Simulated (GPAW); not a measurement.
An input for GPAW 26.7.0 (KCl (Pm-3m)):

```python
import json
import numpy as np
from gpaw.mpi import world
from gpaw.response.g0w0 import G0W0

gw = G0W0('full.gpw',
    filename='gw',
    kpts=[0, 7],
    bands=(6, 10),
    ecut=120,
    nbands=168,
    integrate_gamma='WS',
    frequencies={'type': 'nonlinear', 'domega0': 0.1, 'omega2': 15.0},
    eta=0.1,
    nblocksmax=True)
gw.calculate()
res = {mode: {k: v for k, v in r.items() if k != 'sigma_eskwn'}
       for mode, r in gw.all_results.items()}

if world.rank == 0:
    with open('result.json', 'w') as f:
        json.dump(res, f, default=lambda x: x.tolist())
```

```sh
mpirun -n 4 gpaw python run.py
```

The stored states that it reads are on a 4×4×4 mesh. The structure is cubic, space group Pm-3m (No. 221). The conventional cell has a = 3.839 Å, b = 3.839 Å, c = 3.839 Å, α = 90.00°, β = 90.00°, γ = 90.00°. K has 8 Cl at 3.32 Å nearest. Nearest to Cl lie 8 K at 3.32 Å. Farther neighbours and most contacts between anions are not listed.

Q: Estimate wall time and host memory on 4 MPI ranks of Arm Neoverse V1, shared host.

It took 93 s; on shared hardware allow 46 s to 3.1 min. Peak host memory was 1.6 GiB.

The screening grows as filled bands × empty bands × pairs of k points, times the square of the screening basis for the matrix.

[Paths, hosts, dates, memory and timing lines, banners, echoed tables and standing remarks are left out of the program output.]

[Logs are printed without paths, hosts, clocks, repeated set-up lines and the standing remarks that a program may print on its own settings, such as how far it seeks lower states.]

[Runs of the session that timed out or met a known fault of the program may be left out.]

[Hosts, paths, dates, database ids (printed as entryN), source tags and the programs' standing remarks are cut or masked in the printed files.]
